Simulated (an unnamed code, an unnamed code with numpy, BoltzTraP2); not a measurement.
## GaP: |S| of electrons against n = N_ionised, fitted and tested on a withheld row

System: GaP, 2 Ga and 2 P in the cell, space group R-3m. Cell as run: a = 6.668, b = 6.668, c = 6.668 Å, angles 33.1, 33.1, 33.1°, 4 atoms. From the study “What limits the mobility in GaP”.

Method: DFT LDA, scalar-relativistic, plane waves, PAW (unnamed code). Settings shared by all rows: cutoff 420 eV. The relaxation-time mobilities include in-scattering, computed again from the inputs after a first pass without it. The continuum model cannot tell whether a carrier traps itself on a few atoms, as holes do in many halides and oxides. Two models stand side by side: the polaron model dresses the carrier and counts polar modes alone, while the relaxation-time model keeps the bare mass and adds acoustic and impurity scattering, so their mobilities need not agree. Hellwarth's formula also reads low where kT is well under the phonon energy, by about 3kT/2ħω. These are closed-form models on parabolic, isotropic bands, good for trends.

Parabolic valleys; elastic rates added, polar scattering with in-scattering (Rode's ladder).

Results; the value marked ? is withheld:

```csv
n = N_ionised (cm⁻³),|S| of electrons (μV/K)
1.000e15,981
1.000e16,790
1.000e17,?
1.000e18,454
1.000e19,269
1.000e20,101
```

**Question.** Choose a law, fit it, and give the withheld |S| of electrons (n = N_ionised = 1.000e17 cm⁻³).

**Law.** For a non-degenerate semiconductor the Seebeck coefficient moves by (k/e) ln 10 = 198 μV/K for each decade of carriers, a straight line in log10 n. Only rows with |S| over 200 μV/K (a picked bound, near the onset of degeneracy) and past any maximum of |S| are used. In symbols, S = c0 + c1 log10 n, with |S| of electrons in μV/K.

**Fit.** Least squares on 4 rows: the means are 17 for log10 n and 623.5 for the value; the sums about the means are Sxx = 10 and Sxy = -1760. So c1 = Sxy/Sxx = -176 and c0 = 623.5 − c1 × 17 = 3615.5.

```csv
n = N_ionised (cm⁻³),log10 n,computed,fit,computed − fit
1.000e15,15,981,975.5,5.5
1.000e16,16,790,799.5,-9.5
1.000e18,18,454,447.5,6.5
1.000e19,19,269,271.5,-2.5
```

The slope is -176 μV/K a decade, 89 % of the non-degenerate 198.

**Prediction.** At n = N_ionised = 1.000e17 cm⁻³, log10 n = 17, so the law predicts 623.5 μV/K. The computed value is 615 μV/K, 8.5 below the prediction (1.4 % of it). The row lies between fitted rows, so this is an interpolation. The miss is 1.3 times the rms residual of the fit, 6.5.

Wall times in the study that this comes from, which may hold more runs than are used here (LDA, GaP, 4 atoms), all on 2 threads of Intel Xeon 6975P-C (Granite Rapids), shared host:

| program | run | k-mesh | cutoff | dense mesh | runs | wall time |
| --- | --- | --- | --- | --- | --- | --- |
| unnamed code | SCF | 6×6×6 | 420 eV | – | 2 | 0.92 to 2 s each |
| unnamed code | cell relaxation | 9×9×9 | 420 eV | – | 2 | 4.6 to 16 s each |
| unnamed code | SCF, dense-mesh levels and bands, from a saved state | 9×9×9 | 420 eV | 18×18×18 | 1 | 12 s |
| unnamed code | SCF and states at listed k-points, from a saved state | 9×9×9 | 420 eV | – | 3 | 2.4 to 4.7 s each |
| BoltzTraP2 | BoltzTraP2 interpolation and integration | – | – | 18×18×18 | 1 | 6 s |
| unnamed code | relaxation of atoms and states at listed k-points | 6×6×6 | 420 eV | – | 6 | 2.9 to 6.8 s each |
| unnamed code | DFPT phonons | 9×9×9 | 420 eV | – | 1 | 2.4 min |

[Launcher and loader lines and one remark on files are left out of these logs.]

[Logs are printed without paths, hosts, clocks, repeated set-up lines and the standing remarks that a program may print on its own settings, such as how far it seeks lower states.]

[Hosts, paths, dates, database ids (printed as entryN), source tags and the programs' standing remarks are cut or masked in the printed files.]
